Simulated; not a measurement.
**Cost against accuracy in the optics of TiO2 (model structure)**

How far do the settings move the optical read-outs of TiO2 (model structure)? The structure is a model built here, which may or may not match a known phase.

Main program and level: unnamed code; DFT, PBE, plane-wave PAW, default files, scalar-relativistic, independent-particle optical response without local fields.

### Step 1. The starting structure

The cell holds 3 atoms: 1 Ti and 2 O. Cell: a = 2.775 Å, b = 2.775 Å, c = 28.346 Å, α = 90.0°, β = 90.0°, γ = 60.0°. All S replaced by O in a single layer of TiS2. Vacuum lies along c. The height across the vacuum is the one that the program set for its solve, not the one typed.

### Step 2. Relaxation

The structure was built or cut out here, so it is relaxed before any spectrum is computed.

This step: DFT, PBE, plane-wave PAW, default files, scalar-relativistic, relaxation.

The input, input.yaml:

```yaml
crystal:
  lattice:
    - [2.77477585, 0.0, 0.0]
    - [1.3874938, 2.40296524, 0.0]
    - [0.0, 0.0, 18.80506101]
  atoms:
    - { symbol: Ti, position: [0.0, 0.0, 0.50006882] }
    - { symbol: O, position: [0.33278501, 0.33278501, 0.56043207] }
    - { symbol: O, position: [0.66604039, 0.66604039, 0.43956793] }
  periodic: [true, true, false]
kpoints:
  mp_grid: { grid: [11, 11, 1] }
scf:
  occupations: { method: fermi_dirac, width: 0.05 }
hamiltonian:
  xc: pbe
  pseudopotentials: { kind: paw }
output:
  forces: true
  stress: true
relax:
  f_tol: 0.02
  max_steps: 50
  cell: {}
```

On the command line:

```bash
$ dft run input.yaml --threads 4 --pin off --max-ram 8192MiB --backend cpu --events-out ev --progress --plain --runs-dir out
```

Numbers of over 12 decimals in the logs are rounded to 6 here.

What it wrote:

```text
[...]
F+E_penalty+E_count = -3638.31844958 eV   max|allowed force component| = 2.551e-3 eV/Å   (the final SCF, on the basis selected at the relaxed cell)
  cell:  # Å, volume = 219.3455 Å³
    - [2.989202, -6.665181099736712e-5, 0]
    - [1.494657, 2.588692, 0]
    - [0, 0, 28.345715]
  atoms:
    - { symbol: Ti, position: [-0.000350987, -0.000350987, 0.331725] }
    - { symbol: O, position: [0.332925, 0.332925, 0.365769] }
    - { symbol: O, position: [0.666252, 0.666252, 0.297679] }
[key lines of the parts left out:]
SCF converged after 9 iterations
Free energy (F): -3638.318450 eV
Fermi energy:    -6.896014 eV
P = ½ c Tr σ = 0.0088 N/m
```

The job ended after 17 s (4 threads of Intel Xeon Platinum 8488C (Sapphire Rapids), shared host; peak memory 0.58 GiB; 65 s of CPU time).

With the open boundary the program solves in a cell lengthened to 28.3 Å along the normal; volumes below are of that cell.

Step by step:

| step | energy less that of the first step (eV) | largest force component (eV/Å) | volume (Å³) |
| --- | --- | --- | --- |
| 1 | 0.0000 | 1.8303 | 189.00 |
| 2 | -0.6294 | 0.2650 | 207.80 |
| 3 | -0.6757 | 0.0743 | 214.97 |
| 4 | -0.6749 | 0.1466 | 217.17 |
| 5 | -0.6765 | 0.0036 | 216.62 |
| 6* | -0.7296 | 0.0044 | 216.62 |
| 7 | -0.7317 | 0.0022 | 219.01 |
| 8 | -0.7315 | 0.0026 | 219.35 |
| 9* | -0.7335 | 0.0026 | 219.35 |

Relaxation steps marked * repeat the geometry before them on a plane-wave basis chosen anew for their cell, so energy and pressure can jump there.

Forces are held to the 2 operations that the run works with; a distortion that breaks them can't arise in this run.

| cell as run | before | after | change |
| --- | --- | --- | --- |
| a (Å) | 2.775 | 2.989 | +7.7 % |
| b (Å) | 2.775 | 2.989 | +7.7 % |

The atoms that moved most (Å, along periodic axes as changes of fractional coordinates times the final cell, across vacuum about the mean position):

| atom | dx | dy | dz | length |
| --- | --- | --- | --- | --- |
| O3 | 0.001 | 0.001 | 0.172 | 0.172 |
| O2 | 0.001 | 0.000 | -0.171 | 0.171 |

Final coordinates:

```
Ti O
1.0
     2.98920   -0.00007    0.00000
     1.49466    2.58869    0.00000
     0.00000    0.00000   28.34572
Ti O
1 2
Direct
  0.99965 0.99965 0.33173
  0.33292 0.33292 0.36577
  0.66625 0.66625 0.29768
```

The relaxation ends with a largest force component of 0.0026 eV/Å.

### Step 3. Spectrum

With the density converged, the vertical transitions are summed over the zone.

This step: DFT, PBE, plane-wave PAW, default files, scalar-relativistic, independent-particle optical response without local fields.

The input, input.yaml:

```yaml
crystal:
  lattice:
    - [2.9892020746, -6.66518e-05, 0.0]
    - [1.4946573733, 2.5886924081, 0.0]
    - [0.0, 0.0, 16.93]
  atoms:
    - { symbol: Ti, position: [-0.0003509873, -0.0003509873, 0.500001975] }
    - { symbol: O, position: [0.3329245625, 0.3329245625, 0.5570009524] }
    - { symbol: O, position: [0.6662518248, 0.6662518248, 0.4429990476] }
kpoints:
  mp_grid: { grid: [10, 10, 1] }
scf:
  occupations: { method: fixed }
hamiltonian:
  xc: pbe
  pseudopotentials: { kind: paw }
output:
  optics:
    e_range: [0, 12]
    de: 0.05
    sigma: 0.1
    nscf_kmesh: { grid: [18, 18, 1] }
    bands: { spectra_wanted_up_to: 12 }
```

What it wrote:

```text
[...]
Crystal: 3 atoms, lattice volume = 131.008 Å³
Basis set: ecut = 420 eV, 2481 PW (Γ)
Bands: 16, of which v1, the nominal top of the filled ones, is band 12 counted from 1 (11 counted from 0)
[...]
k-points: 31 of 100 (time reversal used)
[...]
SCF 1 converged in 11 iterations: F = -3638.318366 eV  dr2 = 3.07e-12
[...]
SCF converged after 11 iterations
Free energy (F): -3638.318366 eV
[...]
Fermi energy:    -4.307969 eV
[...]
(head of the table of spectra)
# eps_inf(xx yy zz) = 2.709693 2.709716 1.909358
# eps_inf_bands = all
# eps_inf_summed_bands(xx yy zz) = 2.617089 2.617114 1.789172
# eps_inf_completed(xx yy zz) = 2.709693 2.709716 1.909358
# k_sum = mesh_cells
# eps2_relative_error = 0.0009
# eps_inf_relative_error = 0.0043
# f_sum_n_eff(xx yy zz) = 9.825007 9.825082 8.312865 of n_electrons = 24.000000
# f_sum_n_eff_momentum_only(xx yy zz) = 8.304528 8.304582 7.116502
# n_bands = 26
# n_bands_set_by = photon_energy
# valid_up_to_ev = 15.509202
# evaluated_top_ev = 74.150000
# all_electron_strengths = true
# band_completion = completed
# lanczos_steps = 16
# wanted_up_to_ev = 12.000000
# change_inside_cells = 0.0044 (estimated)
```

Wall time 17 s (4 threads); peak memory 0.95 GiB; 65 s of CPU time.

This step gave:

```
static polarisability along x                         : 2.303 Å
onset (0.5 % absorbance, or the direct gap if higher) : 2.891 eV
strongest absorbance peak                             : 7.162 eV
peak absorbance                                       : 18.14 %
least direct gap on the mesh                          : 2.891 eV
bands summed                                          : 26
spectra valid up to                                   : 15.51 eV
program's estimate of the k-sum error in Im epsilon   : 0.09 %
electrons in the f-sum                                : 9.825
```

The absorbance of the free sheet, E ∥ x or y has structure finer than the step of the table below, so its rows give means over 0.5 eV, whole bins alone (the curve runs from 0 to 12 eV). Peaks (eV: height): 3.70: 7.13, 4.40: 12.9, 5.50: 9.51, 6.05: 16.6, 7.15: 18.1, 7.95: 15.8, 9.75: 8.30.

Absorbance of the free sheet, E ∥ x or y against photon energy; means over each step:

| photon energy (eV) | absorbance of the free sheet, E ∥ x or y (%) |
| --- | --- |
| 2.0 | 0 |
| 2.5 | 0.00473 |
| 3.0 | 2.66 |
| 3.5 | 6.04 |
| 4.0 | 5.63 |
| 4.5 | 10.1 |
| 5.0 | 6.99 |
| 5.5 | 6.93 |
| 6.0 | 10.8 |
| 6.5 | 13.0 |
| 7.0 | 16.4 |
| 7.5 | 10.8 |
| 8.0 | 10.9 |
| 8.5 | 4.56 |
| 9.0 | 4.38 |
| 9.5 | 4.48 |
| 10.0 | 3.43 |
| 10.5 | 1.36 |
| 11.0 | 1.14 |
| 11.5 | 1.06 |

### Step 4. Spin-orbit coupling

Does spin-orbit coupling matter here? It needs spinor wave functions, so it costs several times more.

This step: DFT, PBE, plane-wave PAW, default files, with spin-orbit coupling, independent-particle optical response without local fields.

Edit input.yaml of step 3 so:

```diff
@@ -15,3 +15,6 @@
   xc: pbe
-  pseudopotentials: { kind: paw }
+  pseudopotentials: { kind: paw_fr }
+magnetization:
+  noncollinear: true
+  spin_orbit: true
 output:
```

What it wrote:

```text
[...]
Crystal: 3 atoms, lattice volume = 131.008 Å³
Basis set: ecut = 420 eV, 2481 PW (Γ)
Bands: 32, of which v1, the nominal top of the filled ones, is band 24 counted from 1 (23 counted from 0)
[...]
k-points: 31 of 100 (time reversal used)
[...]
SCF 1 converged in 14 iterations: F = -3638.391591 eV  dr2 = 4.54e-12
[...]
SCF converged after 14 iterations
Magnetization: |M| = 0.0000 μB,  M = (+0.0000, +0.0000, +0.0000) μB
[...]
Free energy (F): -3638.391591 eV
[...]
Fermi energy:    -4.307814 eV
[...]
(head of the table of spectra)
# eps_inf(xx yy zz) = 2.709499 2.709520 1.909362
# eps_inf_bands = all
# eps_inf_summed_bands(xx yy zz) = 2.612606 2.612628 1.786844
# eps_inf_completed(xx yy zz) = 2.709499 2.709520 1.909362
# k_sum = mesh_cells
# eps2_relative_error = 0.0009
# eps_inf_relative_error = 0.0042
# f_sum_n_eff(xx yy zz) = 9.664398 9.664450 8.226580 of n_electrons = 24.000000
# f_sum_n_eff_momentum_only(xx yy zz) = 8.159173 8.159215 7.040194
# n_bands = 51
# n_bands_set_by = photon_energy
# valid_up_to_ev = 15.508599
# evaluated_top_ev = 74.150000
# all_electron_strengths = true
# band_completion = completed
# lanczos_steps = 16
# wanted_up_to_ev = 12.000000
# change_inside_cells = 0.0046 (estimated)
```

Elapsed: 98 s, on 4 threads; peak memory 2.3 GiB.

This step gave:

* onset (0.5 % absorbance, or the direct gap if higher): 2.872 eV
* strongest absorbance peak: 7.163 eV
* peak absorbance: 18.13 %
* least direct gap on the mesh: 2.872 eV
* bands summed: 51
* electrons in the f-sum: 9.664

The absorbance of the free sheet has structure finer than the step of the table below, so its rows give means over 0.5 eV, whole bins alone (the curve runs from 0 to 12 eV). Peaks (eV: height): base run 3.70: 7.13, 4.40: 12.9, 5.50: 9.51, 6.05: 16.6, 7.15: 18.1, 7.95: 15.8, 9.75: 8.30; spin-orbit coupling 3.70: 7.12, 4.40: 12.9, 5.50: 9.47, 6.05: 16.6, 7.15: 18.1, 8.00: 15.8, 9.75: 8.31.

The runs together. The absorbance of the free sheet by photon energy; means over each step:

| photon energy (eV) | base run (%) | spin-orbit coupling (%) |
| --- | --- | --- |
| 2.0 | 0 | 0 |
| 2.5 | 0.00473 | 0.00563 |
| 3.0 | 2.66 | 2.66 |
| 3.5 | 6.04 | 6.04 |
| 4.0 | 5.63 | 5.63 |
| 4.5 | 10.1 | 10.1 |
| 5.0 | 6.99 | 6.98 |
| 5.5 | 6.93 | 6.94 |
| 6.0 | 10.8 | 10.8 |
| 6.5 | 13.0 | 13.0 |
| 7.0 | 16.4 | 16.4 |
| 7.5 | 10.8 | 10.8 |
| 8.0 | 10.9 | 10.9 |
| 8.5 | 4.56 | 4.56 |
| 9.0 | 4.38 | 4.38 |
| 9.5 | 4.48 | 4.47 |
| 10.0 | 3.43 | 3.44 |
| 10.5 | 1.36 | 1.36 |
| 11.0 | 1.14 | 1.13 |
| 11.5 | 1.06 | 1.06 |

The static polarisability stays at 2.30 Å, the least direct gap goes from 2.89 to 2.87 eV, the onset goes from 2.89 to 2.87 eV and the strongest peak stays at 7.16 eV, at 5.7 times the base run's time.

### Step 5. Results

| Property | Result |
| --- | --- |
| static polarisability along x | 2.30 Å |
| onset (0.5 % absorbance, or the direct gap if higher) | 2.89 eV |
| strongest absorbance peak | 7.16 eV |
| peak absorbance | 18.1 % |

The static polarisability changes by under 1 % in “spin-orbit coupling”. Lines 0.1 eV wide carry a tail of absorption under the direct gap, past the threshold already at 2.82 eV. Excitons and phonon-assisted transitions are missing, and so are local fields; PBE gaps are as a rule too small, which pulls the onset down and the polarisability up. In the base run ε includes the program's bounded estimate of what the bands above those summed add. In the base run the cell is 16.9 Å high, and the in-plane polarisability is (ε − 1) times that height over 4π; a run in another cell uses its own height.

[Logs are printed without paths, hosts, clocks, repeated set-up lines and the standing remarks that a program may print on its own settings, such as how far it seeks lower states.]

[Hosts, paths, dates, database ids (printed as entryN), source tags and the programs' standing remarks are cut or masked in the printed files.]
